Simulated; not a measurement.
Records of electronic-structure calculations.

**Liquid aqueous FeCl2 at 298 K (168 atoms): cost and accuracy of settings**

The cell holds 168 atoms: 55 O, 110 H, 1 Fe and 2 Cl. Cell: a = 11.886 Å, b = 11.886 Å, c = 11.886 Å, α = 90.0°, β = 90.0°, γ = 90.0°. 55 H2O, 1 Fe2+, 2 Cl- placed at random, at 1.1 g/cm^3; overlaps pushed apart, then 10 ps at 398 K with divalent ions of Li, Roberts, Chakravorty and Merz (J. Chem. Theory Comput. 9, 2733 (2013)); Joung-Cheatham ions (J. Phys. Chem. B 112, 9020 (2008)); SPC/E water (Berendsen, Grigera and Straatsma, J. Phys. Chem. 91, 6269 (1987)). Snapshot after 20 ps at 298 K and fixed volume.

| Property | Result |
| --- | --- |
| method | Kohn-Sham DFT, PBE, PAW (set soft_2), plane waves (and 2 further levels or steps) |
| program | unnamed code |
| settings of one run | cutoff 420 eV, 1×1×1 k-mesh, Fermi-Dirac occupations, smearing width 0.05 eV, collinear spin, threads 4, repeats 1×1×1, starting moments on Fe, summing to 4 μB |
| cost | 5 runs, 2.7 min in all on 4 threads of AMD EPYC 9R45, shared host (the runs of this entry) |
| notes | The run is spin-polarised, with a total moment of 4.04 μB a cell (absolute 4.10). One k-point samples the zone, so gaps and level spacings can miss the band edges. The program’s warnings: xc potential rough in thin density. The pressure of a single frame lacks the kinetic term. Without a Hubbard term or exact exchange, open shells on Fe are likely too delocalised. Only the Γ point is sampled, in a cell whose shortest periodic width is 12 Å. |
| free energy per atom | -235.8199 eV/atom |
| pressure | -1.35 GPa |
| r.m.s. force component | 0.5331 eV/Å |
| spacing of highest filled and lowest empty level | 0.3647 eV |
| wall time of the 5 DFT runs | 2.7 min |

Tightening the reference moves its forces by 1.1 % with a cutoff of 500 eV, so it isn't converged in the basis. No finished run tests a denser k-mesh on its own, so convergence there is open, and in a cell without a clear gap sampling can be the largest error. Of the other numerical variants, cutoff 250 eV (25 %) lies over 1 %. Among the changes of functional, dispersion, potentials or spin set against this reference, functional revPBE moves the forces most, by 62 meV/Å r.m.s. (12 %).

[Hosts, paths, dates, database ids (printed as entryN), source tags and the programs' standing remarks are cut or masked in the printed files.]
